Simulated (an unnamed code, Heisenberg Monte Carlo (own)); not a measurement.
# NiS in P6_3/mmc, not its usual structure: checking a spin model with pencil and paper

The couplings of NiS in P6_3/mmc, not its usual structure come from one DFT run. What ordering temperature do they give in mean field, and can the program's values be reproduced by hand?

Method: PBE with U = 6 eV on Ni d; plane-wave spin-polarised DFT, collinear, PAW, exchange couplings from one run's states; PAW set soft_1, in the unnamed code.

The database entry behind the starting cell differs from later determinations by our own check (about 0.4 % short), so it need not match the best structure at ambient conditions.

In doubt: warnings of the run leave room for a lower electronic state (unnamed code), so energies may not be the lowest and differences between runs may mislead.

### Step 1. Set-up

The structure is hexagonal, space group P6_3/mmc (No. 194). The conventional cell has a = 3.425 Å, b = 3.425 Å, c = 5.340 Å, α = 90.00°, β = 90.00°, γ = 120.00°. Nearest to Ni lie 6 S at 2.39 Å and 2 Ni at 2.67 Å. Nearest to S lie 6 Ni at 2.39 Å. Farther neighbours and most contacts between anions are not listed.

### Step 2. Given

The input, input.yaml:

```yaml
crystal:
  lattice:
    - [3.425, 0.0, 0.0]
    - [-1.7125, 2.966137008, 0.0]
    - [0.0, 0.0, 5.34]
  atoms:
    - { symbol: Ni, position: [0.0, 0.0, 0.0], spin: 1.3 }
    - { symbol: Ni, position: [0.0, 0.0, 0.5], spin: -1.3 }
    - { symbol: S, position: [0.3333333333, 0.6666666667, 0.25] }
    - { symbol: S, position: [0.6666666667, 0.3333333333, 0.75] }
magnetization:
  spin_polarized: true
kpoints:
  mp_grid: { grid: [8, 8, 4] }
  band_path:
    path:
      - [0.0, 0.0, 0.0]
      - [0.5, 0.0, 0.0]
      - [0.3333333333, 0.3333333333, 0.0]
      - [0.0, 0.0, 0.0]
      - [0.0, 0.0, 0.5]
      - [0.5, 0.0, 0.5]
      - [0.3333333333, 0.3333333333, 0.5]
    npoints: 11
hamiltonian:
  xc: pbe
  hubbard:
    sites: [{ species: Ni, l: d, u_eff: 6.0, starting_ns: occupation_matrices }]
    projectors: ortho-atomic
  pseudopotentials: { kind: paw, paw: { folder: soft_1 } }
scf:
  occupations: { method: fermi_dirac, width: 0.05 }
  lower_state_search: "off"
output:
  write_bands: true
  eigenstates:
    nscf_kmesh: { grid: [12, 12, 6] }
    top_band: c48
    exchange_couplings: { magnetic: [{ species: Ni }] }
checkpoint:
  read: ground.run
```

Run with:

```bash
> dft run input.yaml --threads 4 --pin off --max-ram 8192MiB --backend cpu --events-out ev --progress --plain --runs-dir out
```

Numbers of over 12 decimals in the logs are rounded to 6 here.

Log:

```text
[...]
k-point 1 ↑: bands = [... 20 lower, 10.2922, 11.2313, 12.1516, 12.1516, 14.5647, 14.5647, 17.1793, 18.1462, ... 3 higher]
  k-point 2 ↑: bands = [... 20 lower, 10.0403, 10.0403, 12.5517, 12.5517, 14.4638, 14.4638, 18.1488, 18.2745, ... 3 higher]
  k-point 77 ↓: bands = [... 20 lower, 9.3255, 9.5503, 11.0509, 11.0754, 14.1772, 14.4635, 18.1408, 18.2841, ... 3 higher]
Occupation matrices written to <dir>
[key lines of the parts left out:]
SCF converged after 24 iterations
Magnetization: 0.0000 μB (24.0000 up, 24.0000 down)
Free energy (F): -13480.556432 eV
Fermi energy:    13.017394 eV
```

Run time: 20 min. Hardware: 4 threads of Intel Xeon at 2.70GHz, shared host; peak memory 2 GiB; 79 min of CPU time.

This run about the antiferromagnetic state, at constrained moments, gave the couplings below. The convention is E = −Σ J_ij e_i·e_j over ordered pairs of unit vectors, so every pair counts twice and J > 0 favours parallel moments. The Ni atoms that carry the moments see the same couplings, so one of them stands for all; s is +1 for neighbours whose moment is parallel in this state and −1 for opposed ones.

```tsv
distance (Å)	neighbours z	s	J (meV)
2.67	2	-1	-9.9
3.42	6	+1	1.94
4.34	12	-1	-5.48
5.34	2	+1	-0.0608
5.93	6	+1	-0.0228
6.34	12	+1	0.378
6.51	12	-1	0.0476
6.85	6	+1	-0.298
7.35	12	-1	-0.0617
7.98	6	+1	0.284
7.98	6	+1	-1.43
8.01	2	-1	-0.229
8.69	12	+1	0.265
```

Shells beyond 8.69 Å are left out: from this cut on the running sum stays, over the next shells, within 2.5 % of the sum out to 10.5 Å, so closeness to the program's value is partly built in; the exercise shows the formula.

### Step 3. Mean-field temperature

Replace the neighbours of one spin by their thermal mean, ⟨e_j⟩ = s_j m ẑ. Since each pair enters the energy twice, the spin feels E = −h e_z with h = 2 J₀ m and J₀ = Σ z s J. A classical unit vector in this field has m = L(h/k_BT), and the Langevin function starts as L(x) ≈ x/3. A solution with m ≠ 0 first appears where 2 J₀/(3 k_BT) = 1.

| distance (Å) | z × s × J | term (meV) | running J₀ (meV) | 2 J₀/3k_B (K) |
| --- | --- | --- | --- | --- |
| 2.67 | 2 × (-1) × (-9.9) | 19.8 | 19.8 | 153 |
| 3.42 | 6 × (+1) × (1.94) | 11.6 | 31.4 | 243 |
| 4.34 | 12 × (-1) × (-5.48) | 65.8 | 97.2 | 752 |
| 5.34 | 2 × (+1) × (-0.0608) | -0.122 | 97.1 | 751 |
| 5.93 | 6 × (+1) × (-0.0228) | -0.137 | 96.9 | 750 |
| 6.34 | 12 × (+1) × (0.378) | 4.54 | 101 | 785 |
| 6.51 | 12 × (-1) × (0.0476) | -0.571 | 101 | 781 |
| 6.85 | 6 × (+1) × (-0.298) | -1.79 | 99.1 | 767 |
| 7.35 | 12 × (-1) × (-0.0617) | 0.740 | 99.9 | 773 |
| 7.98 | 6 × (+1) × (0.284) | 1.70 | 102 | 786 |
| 7.98 | 6 × (+1) × (-1.43) | -8.58 | 93.0 | 719 |
| 8.01 | 2 × (-1) × (-0.229) | 0.458 | 93.4 | 723 |
| 8.69 | 12 × (+1) × (0.265) | 3.18 | 96.6 | 748 |

With k_B = 0.08617 meV/K: T = 2 × 96.62 / (3 × 0.08617) = 748 K. The program, summing all shells, gives 752 K.

### Step 4. Energies of other orders

The energy of a collinear order is −Σ z s J a spin, with the signs s of that order. Summed by program over every pair out to 10.5 Å, against the free energies of self-consistent runs at a smearing of 0.05 eV (meV a magnetic atom, above «antiferro +−»; q in fractions of the reciprocal vectors of the smallest cell):

| typed order | from the couplings | self-consistent | largest moment (μB) |
| --- | --- | --- | --- |
| antiferro q=(0,0,1/2) +−+− | 88.1 | 107 | 1.38 |
| antiferro q=(0,1/2,0) +−−+ | 99.3 | 126 | 1.41 |
| antiferro q=(0,1/2,0) +−+− | 97.5 | 127 | 1.35 |
| ferro ++ | 174 | 291 | 1.44 |

### Step 5. Summary of results

```yaml
j0_from_the_table: 96.6 meV
mean_field_temperature_by_hand: 748 K
mean_field_temperature_of_the_program: 752 K
```

What this shows: The table gives J₀ = 96.6 meV and a mean-field temperature of 748 K, 0.55 % from the program's value. Summed by distance, the neighbours at 4.34 Å support the order most, with 65.8 meV. The negative terms, 5 of 13, work against the order and lower J₀ by 11.2 meV together. The couplings miss the energies of the other orders by up to 40 %; leaving out the last 1 Å of pairs moves the sums by up to 0.366 meV. Fluctuations lower the estimate: 609 K by Tyablikov, 589 K by Monte Carlo (own code), smoothed heat-capacity peak and 654 K by its susceptibility peak, against 752 K in mean field.

Caveats: This exercise is set only for crystals whose listed pairs give the program's mean-field value within 4 %, so that agreement is no test of the method. Temperatures are for classical spins of fixed length. The cell is a database entry; whether it is the phase that this substance takes at low temperature was not checked, so the results belong to this structure alone. The program's own search for lower states was off in the run that this rests on.

[Logs and program files are shortened in this print: banners, set-up blocks, solver, clock and traceback lines can be left out without a mark of their own.]

[Logs are printed without paths, hosts, clocks, repeated set-up lines and the standing remarks that a program may print on its own settings, such as how far it seeks lower states.]

[Hosts, paths, dates, database ids (printed as entryN), source tags and the programs' standing remarks are cut or masked in the printed files.]

[Where a cell is said to come from a database of computed structures, the database is the Materials Project.]
